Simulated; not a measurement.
## HfO2: convergence and level of theory in optics

Settings are changed, step by step, from a base run on HfO2.

Main program and level: unnamed code; DFT, PBE, plane-wave PAW, default files, scalar-relativistic, independent-particle optical response without local fields.

Report form: the programs' logs are mostly left out.

In doubt: masses and optical values from hybrid runs of this build are listed as unsure, which bears on optical spectra.

### Step 1. Starting point

The structure is cubic, space group Fm-3m (No. 225). Conventional cell: a = 5.115 Å, b = 5.115 Å, c = 5.115 Å, α = 90.00°, β = 90.00°, γ = 90.00°. Hf has 8 O at 2.21 Å nearest. Nearest to O lie 4 Hf at 2.21 Å. Farther neighbours and most contacts between anions are not listed.

### Step 2. Spectrum

With the density converged, the vertical transitions are summed over the zone.

Contents of input.yaml:

```yaml
crystal:
  lattice:
    - [0.0, 2.5575, 2.5575]
    - [2.5575, 0.0, 2.5575]
    - [2.5575, 2.5575, 0.0]
  atoms:
    - { symbol: Hf, position: [0.0, 0.0, 0.0] }
    - { symbol: O, position: [0.75, 0.75, 0.75] }
    - { symbol: O, position: [0.25, 0.25, 0.25] }
kpoints:
  mp_grid: { grid: [8, 8, 8] }
scf:
  occupations: { method: fixed }
hamiltonian:
  xc: pbe
  pseudopotentials: { kind: paw }
output:
  optics:
    e_range: [0, 20]
    de: 0.05
    sigma: 0.1
    nscf_kmesh: { grid: [10, 10, 10] }
    bands: { spectra_wanted_up_to: 20 }
```

Run with:

```bash
dft run input.yaml --threads 4 --pin off --max-ram 8192MiB --backend cpu --events-out ev --progress --plain --runs-dir out
```

Run time: 9.6 s. Hardware: 4 threads of Arm Neoverse V1, shared host; peak memory 0.7 GiB; 35 s of CPU time.

Read-outs, printed or worked out from the files:

- electronic dielectric constant ε∞, mean over x, y and z (by symmetry where fewer were run): 5.493
- absorption onset, first axis (α over 10⁴ cm⁻¹, or the direct gap if that lies higher): 4.352 eV
- main peak of Im epsilon, first axis: 9.102 eV
- centre of weight of the strongest loss peak in the window: 14.65 eV
- least direct gap on the mesh: 3.720 eV
- bands summed: 39
- spectra valid up to: 32.87 eV
- program's estimate of the k-sum error in Im epsilon: 0.15 %
- electrons in the f-sum: 19.02

Im ε, any direction against photon energy; read off at these points:

| photon energy (eV) | Im ε, any direction |
| --- | --- |
| 3.50 | 0 |
| 4.00 | 0.00347 |
| 4.50 | 1.13 |
| 5.00 | 3.97 |
| 5.15 | 4.75 |
| 5.50 | 3.30 |
| 6.00 | 3.51 |
| 6.50 | 5.66 |
| 7.00 | 5.93 |
| 7.50 | 8.54 |
| 7.85 | 10.1 |
| 8.00 | 9.17 |
| 8.50 | 10.2 |
| 8.60 | 10.5 |
| 9.00 | 10.2 |
| 9.10 | 11.6 |
| 9.50 | 6.67 |
| 10.00 | 4.45 |
| 10.50 | 3.81 |
| 11.00 | 3.50 |
| 11.40 | 4.61 |
| 11.50 | 4.37 |
| 12.00 | 2.49 |
| 12.50 | 1.53 |
| 13.00 | 1.07 |
| 13.50 | 1.27 |
| 14.00 | 1.30 |
| 14.50 | 1.47 |
| 15.00 | 0.858 |
| 15.50 | 1.49 |
| 16.00 | 0.968 |
| 16.50 | 0.800 |
| 17.00 | 0.919 |
| 17.50 | 1.51 |
| 18.00 | 1.18 |
| 18.50 | 0.699 |
| 19.00 | 0.764 |
| 19.50 | 1.51 |
| 20.00 | 1.75 |

### Step 3. Base functional on a coarse mesh, 8×8×8

A hybrid is affordable only on a coarse mesh and without interpolation, so the base functional is run as a yardstick in that way too.

input.yaml, the sections that differ from step 2:

```yaml
kpoints:
  mp_grid: { grid: [6, 6, 6] }
scf:
  occupations: { method: fixed }
  n_extra_bands: 14
output:
  optics:
    e_range: [0, 12]
    de: 0.05
    sigma: 0.2
    nscf_kmesh: { grid: [8, 8, 8] }
    kdotp_interpolation: "off"
    bands: scf
# crystal, hamiltonian: as in step 2
```

Elapsed: 1.4 s, on 4 threads; peak memory 0.23 GiB.

This step gave:

```
electronic dielectric constant ε∞, mean over x, y and z (by symmetry where fewer were run) : 5.347
bands summed                                                                               : 33
spectra valid up to                                                                        : 23.50 eV
electrons in the f-sum                                                                     : 17.56
```

The sum runs over mesh points 0.27 Å⁻¹ apart with no interpolation, so peaks are partly noise of the mesh and static values carry its error.

The runs together. Table of Im ε by photon energy; read off at these points:

| photon energy (eV) | base run | base functional on a coarse mesh, 8×8×8 |
| --- | --- | --- |
| 3.50 | 0 | 0 |
| 4.00 | 0.00347 | 0.00450 |
| 4.50 | 1.13 | 1.20 |
| 5.00 | 3.97 | 3.95 |
| 5.15 | 4.75 | 5.15 |
| 5.50 | 3.30 | 3.07 |
| 6.00 | 3.51 | 3.77 |
| 6.50 | 5.66 | 5.53 |
| 7.00 | 5.93 | 8.57 |
| 7.10 | 6.05 | 9.45 |
| 7.50 | 8.54 | 5.66 |
| 7.85 | 10.1 | 10.5 |
| 8.00 | 9.17 | 11.0 |
| 8.50 | 10.2 | 8.67 |
| 8.60 | 10.5 | 8.68 |
| 9.00 | 10.2 | 11.7 |
| 9.10 | 11.6 | 11.5 |
| 9.50 | 6.67 | 6.35 |
| 10.00 | 4.45 | 4.60 |
| 10.50 | 3.81 | 3.22 |
| 11.00 | 3.50 | 3.45 |
| 11.40 | 4.61 | 4.34 |
| 11.50 | 4.37 | 4.19 |
| 12.00 | 2.49 | 2.17 |
| 12.50 | 1.53 | - |
| 13.00 | 1.07 | - |
| 13.50 | 1.27 | - |
| 14.00 | 1.30 | - |
| 14.50 | 1.47 | - |
| 15.00 | 0.858 | - |
| 15.50 | 1.49 | - |
| 16.00 | 0.968 | - |
| 16.50 | 0.800 | - |
| 17.00 | 0.919 | - |
| 17.50 | 1.51 | - |
| 18.00 | 1.18 | - |
| 18.50 | 0.699 | - |
| 19.00 | 0.764 | - |
| 19.50 | 1.51 | - |
| 20.00 | 1.75 | - |

ε∞ goes from 5.49 to 5.35 and the least direct gap stays at 3.72 eV, in 15 % of the base run's time. The lines are 0.2 eV wide here and 0.1 eV there, which moves peaks by itself. This run lacks the estimate for the higher bands; the summed bands alone gave 5.40 in the other.

### Step 4. Hybrid HSE06

With a share of exact exchange the empty bands move up; the electron-hole attraction is still left out at this level.

This step: DFT, HSE06, plane-wave PAW, default files, scalar-relativistic, independent-particle optical response without local fields.

input.yaml: that of step 3 with these lines changed.

```diff
@@ -15,3 +15,3 @@
 hamiltonian:
-  xc: pbe
+  xc: hse06
   pseudopotentials: { kind: paw }
@@ -23,3 +23,2 @@
     nscf_kmesh: { grid: [8, 8, 8] }
-    kdotp_interpolation: "off"
     bands: scf
```

Elapsed: 12 min, on 4 threads; peak memory 1.2 GiB.

Read-outs, printed or worked out from the files:

- electronic dielectric constant ε∞, mean over x, y and z (by symmetry where fewer were run): 4.214
- least direct gap on the mesh: 5.311 eV
- spectra valid up to: 17.44 eV
- electrons in the f-sum: 19.39

The sum runs over mesh points 0.27 Å⁻¹ apart with no interpolation, so peaks are partly noise of the mesh and static values carry its error.

The Im ε has structure finer than the step of the table below, so its rows give means over 0.25 eV, whole bins alone (the curve runs from 0 to 12 eV). Peaks (eV: height): yardstick 5.200: 5.20, 6.450: 5.67, 7.100: 9.45, 8.000: 11.0, 9.050: 11.8; hybrid HSE06 6.950: 3.91, 8.250: 5.02, 8.900: 7.21, 9.650: 9.83, 11.000: 9.93.

The runs together. The Im ε by photon energy; means over each step:

| photon energy (eV) | yardstick | hybrid HSE06 |
| --- | --- | --- |
| 3.75 | 4.8e-5 | 0 |
| 4.00 | 0.0111 | 0 |
| 4.25 | 0.260 | 0 |
| 4.50 | 1.21 | 0 |
| 4.75 | 2.34 | 0 |
| 5.00 | 3.96 | 0 |
| 5.25 | 4.88 | 0 |
| 5.50 | 3.19 | 2.2e-4 |
| 5.75 | 3.10 | 0.0168 |
| 6.00 | 3.80 | 0.243 |
| 6.25 | 4.81 | 0.921 |
| 6.50 | 5.37 | 1.82 |
| 6.75 | 4.30 | 2.97 |
| 7.00 | 8.07 | 3.69 |
| 7.25 | 7.90 | 2.18 |
| 7.50 | 6.09 | 2.06 |
| 7.75 | 9.20 | 3.01 |
| 8.00 | 10.8 | 3.29 |
| 8.25 | 9.77 | 4.74 |
| 8.50 | 8.76 | 4.12 |
| 8.75 | 9.58 | 6.24 |
| 9.00 | 11.4 | 6.72 |
| 9.25 | 8.67 | 4.88 |
| 9.50 | 6.42 | 8.07 |
| 9.75 | 5.75 | 9.27 |
| 10.00 | 4.60 | 8.21 |
| 10.25 | 3.92 | 7.48 |
| 10.50 | 3.35 | 7.16 |
| 10.75 | 4.01 | 8.21 |
| 11.00 | 3.57 | 9.57 |
| 11.25 | 4.06 | 7.27 |
| 11.50 | 4.16 | 5.95 |
| 11.75 | 3.29 | 4.81 |

Against “base functional on a coarse mesh, 8×8×8”: ε∞ goes from 5.35 to 4.21 and the least direct gap goes from 3.72 to 5.31 eV, at 507 times that run's time.

### Step 5. Functional LDA

The cell stays as it is, so only the potential changes with the functional.

This step: DFT, LDA, plane-wave PAW, default files, scalar-relativistic, independent-particle optical response without local fields.

Contents of input.yaml:

```yaml
crystal:
  lattice:
    - [0.0, 2.5575, 2.5575]
    - [2.5575, 0.0, 2.5575]
    - [2.5575, 2.5575, 0.0]
  atoms:
    - { symbol: Hf, position: [0.0, 0.0, 0.0] }
    - { symbol: O, position: [0.75, 0.75, 0.75] }
    - { symbol: O, position: [0.25, 0.25, 0.25] }
kpoints:
  mp_grid: { grid: [8, 8, 8] }
scf:
  occupations: { method: fixed }
hamiltonian:
  xc: lda
  pseudopotentials: { kind: paw }
output:
  optics:
    e_range: [0, 20]
    de: 0.05
    sigma: 0.1
    nscf_kmesh: { grid: [10, 10, 10] }
    bands: { spectra_wanted_up_to: 20 }
```

Run time: 9.6 s. Hardware: 4 threads; peak memory 0.73 GiB; 35 s of CPU time.

This step gave:

```
electronic dielectric constant ε∞, mean over x, y and z (by symmetry where fewer were run) : 5.694
absorption onset, first axis (α over 10⁴ cm⁻¹, or the direct gap if that lies higher)      : 4.161 eV
main peak of Im epsilon, first axis                                                        : 8.975 eV
centre of weight of the strongest loss peak in the window                                  : 14.84 eV
least direct gap on the mesh                                                               : 3.505 eV
bands summed                                                                               : 39
spectra valid up to                                                                        : 32.73 eV
program's estimate of the k-sum error in Im epsilon                                        : 0.17 %
electrons in the f-sum                                                                     : 19.02
```

The runs together. The Im ε by photon energy; read off at these points:

| photon energy (eV) | base run | functional LDA |
| --- | --- | --- |
| 3.50 | 0 | 4.7e-5 |
| 4.00 | 0.00347 | 0.0137 |
| 4.50 | 1.13 | 2.54 |
| 5.00 | 3.97 | 5.11 |
| 5.15 | 4.75 | 4.23 |
| 5.50 | 3.30 | 3.57 |
| 6.00 | 3.51 | 4.21 |
| 6.50 | 5.66 | 5.62 |
| 7.00 | 5.93 | 6.40 |
| 7.50 | 8.54 | 8.71 |
| 7.85 | 10.1 | 9.66 |
| 8.00 | 9.17 | 8.97 |
| 8.50 | 10.2 | 10.8 |
| 8.60 | 10.5 | 10.5 |
| 9.00 | 10.2 | 11.7 |
| 9.10 | 11.6 | 9.53 |
| 9.50 | 6.67 | 6.22 |
| 10.00 | 4.45 | 4.24 |
| 10.50 | 3.81 | 3.80 |
| 11.00 | 3.50 | 3.41 |
| 11.40 | 4.61 | 4.50 |
| 11.50 | 4.37 | 4.12 |
| 12.00 | 2.49 | 2.31 |
| 12.50 | 1.53 | 1.49 |
| 13.00 | 1.07 | 1.31 |
| 13.50 | 1.27 | 1.68 |
| 14.00 | 1.30 | 1.67 |
| 14.50 | 1.47 | 1.16 |
| 15.00 | 0.858 | 0.818 |
| 15.50 | 1.49 | 0.923 |
| 16.00 | 0.968 | 1.08 |
| 16.50 | 0.800 | 0.830 |
| 17.00 | 0.919 | 1.04 |
| 17.50 | 1.51 | 1.99 |
| 18.00 | 1.18 | 0.898 |
| 18.50 | 0.699 | 0.641 |
| 19.00 | 0.764 | 1.34 |
| 19.50 | 1.51 | 1.67 |
| 20.00 | 1.75 | 1.84 |

ε∞ goes from 5.49 to 5.69, the least direct gap goes from 3.72 to 3.50 eV, the onset goes from 4.35 to 4.16 eV and the main peak goes from 9.10 to 8.98 eV, at about the same cost.

### Step 6. Functional r2SCAN

The geometry of step 2 again, with the functional and the cutoff changed.

One rung up from the GGA: a meta-GGA.

This step: DFT, r2SCAN, plane-wave PAW, default files, scalar-relativistic, independent-particle optical response without local fields.

input.yaml: that of step 5 with these lines changed.

```diff
@@ -14,3 +14,3 @@
 hamiltonian:
-  xc: lda
+  xc: r2scan
   pseudopotentials: { kind: paw }
```

Total energies of two functionals don't compare. The cutoff isn't typed and follows the default for these files.

Run time: 16 s. Hardware: 4 threads; peak memory 0.82 GiB.

Numbers from this step:

```
electronic dielectric constant ε∞, mean over x, y and z (by symmetry where fewer were run) : 4.983
absorption onset, first axis (α over 10⁴ cm⁻¹, or the direct gap if that lies higher)      : 4.881 eV
main peak of Im epsilon, first axis                                                        : 9.671 eV
centre of weight of the strongest loss peak in the window                                  : 13.99 eV
least direct gap on the mesh                                                               : 4.212 eV
spectra valid up to                                                                        : 34.17 eV
program's estimate of the k-sum error in Im epsilon                                        : 0.15 %
electrons in the f-sum                                                                     : 19.70
```

The runs together. Im ε against photon energy; read off at these points:

| photon energy (eV) | base run | functional r2SCAN |
| --- | --- | --- |
| 3.0 | 0 | 0 |
| 4.0 | 0.00347 | 0 |
| 5.0 | 3.97 | 0.706 |
| 5.2 | 4.71 | 2.02 |
| 6.0 | 3.51 | 2.91 |
| 7.0 | 5.93 | 4.88 |
| 7.8 | 9.95 | 6.22 |
| 8.0 | 9.17 | 7.91 |
| 8.6 | 10.5 | 8.54 |
| 9.0 | 10.2 | 9.26 |
| 9.6 | 5.96 | 10.3 |
| 10.0 | 4.45 | 6.78 |
| 11.0 | 3.50 | 3.65 |
| 11.4 | 4.61 | 3.58 |
| 12.0 | 2.49 | 4.43 |
| 13.0 | 1.07 | 1.58 |
| 14.0 | 1.30 | 0.648 |
| 15.0 | 0.858 | 1.47 |
| 16.0 | 0.968 | 1.76 |
| 17.0 | 0.919 | 0.529 |
| 18.0 | 1.18 | 0.901 |
| 19.0 | 0.764 | 1.06 |
| 20.0 | 1.75 | 0.881 |

ε∞ goes from 5.49 to 4.98, the least direct gap goes from 3.72 to 4.21 eV, the onset goes from 4.35 to 4.88 eV and the main peak goes from 9.10 to 9.67 eV, at 1.6 times the base run's time.

### Step 7. Static response with local fields, r2SCAN

A static field by perturbation theory: the induced potential is included, and the Born charges come with it.

This step: DFT, r2SCAN, plane-wave PAW, default files, scalar-relativistic, static field response by perturbation theory with local fields.

input.yaml, the sections that differ from step 6:

```yaml
dielectric: {}
# crystal, kpoints, scf, hamiltonian: as in step 6
# output: removed
```

Wall time 11 s (4 threads); peak memory 0.65 GiB.

Numbers from this step:

| Property | Result |
| --- | --- |
| electronic dielectric constant ε∞, mean over x, y and z (by symmetry where fewer were run) | 4.928 |

ε∞ with local fields:

```
4.93 0.00 0.00
0.00 4.93 0.00
0.00 0.00 4.93
```

Diagonal elements. Born, by row:

| atom | Z*xx (e) | Z*yy (e) | Z*zz (e) |
| --- | --- | --- | --- |
| Hf1 | 5.492 | 5.492 | 5.492 |
| O2 | -2.746 | -2.746 | -2.746 |
| O3 | -2.746 | -2.746 | -2.746 |

The ε∞ with local fields is isotropic, 4.93.

### Step 8. The ladder

Missteps, static runs and runs along another axis are left out of this table.

Times are for 4 threads of Arm Neoverse V1, shared host. Results by setting:

| no. | run | electronic dielectric constant ε∞, mean over x, y and z (by symmetry where fewer were run) | least direct gap on the mesh (eV) | time | memory (GiB) |
| --- | --- | --- | --- | --- | --- |
| 1 | spectrum | 5.493 | 3.720 | 9.6 s | 0.70 |
| 2 | base functional on a coarse mesh, 8×8×8 (k not converged) | 5.347 | 3.720 | 1.4 s | 0.23 |
| 3 | hybrid HSE06 (k not converged) | 4.214 | 5.311 | 12 min | 1.2 |
| 4 | functional LDA | 5.694 | 3.505 | 9.6 s | 0.73 |
| 5 | functional r2SCAN | 4.983 | 4.212 | 16 s | 0.82 |

### Step 9. What came out

* electronic dielectric constant ε∞, mean over x, y and z (by symmetry where fewer were run) (independent particles): 5.49
* absorption onset, first axis (α over 10⁴ cm⁻¹, or the direct gap if that lies higher): 4.35 eV
* main peak of Im epsilon, first axis: 9.10 eV
* centre of weight of the strongest loss peak in the window, first axis: 14.7 eV
* electronic dielectric constant ε∞, mean over x, y and z (by symmetry where fewer were run) (static response with local fields, r2SCAN): 4.93

ε∞ moves most in “hybrid HSE06, against base functional on a coarse mesh, 8×8×8” (-21 %), “functional r2SCAN” (-9 %) and “functional LDA” (+4 %). The absorption coefficient passes 10⁴ cm⁻¹ only at 4.35 eV, 0.63 eV above the least direct gap: the lowest transitions are weak or forbidden for this polarisation, or few states take part. Across the runs of step 8 the electronic dielectric constant ε∞, mean over x, y and z (by symmetry where fewer were run) runs from 4.21 (hybrid HSE06 (k not converged)) to 5.69 (functional LDA), while the wall time spans a factor of 507. In the base spectrum excitons and phonon-assisted transitions are missing, and so are local fields; PBE gaps are as a rule too small, which pulls the onset down and ε∞ up. In the base run ε includes the program's bounded estimate of what the bands above those summed add. Spin-orbit coupling is left out although heavy atoms are present.

[Logs are printed without paths, hosts, clocks, repeated set-up lines and the standing remarks that a program may print on its own settings, such as how far it seeks lower states.]

[Hosts, paths, dates, database ids (printed as entryN), source tags and the programs' standing remarks are cut or masked in the printed files.]
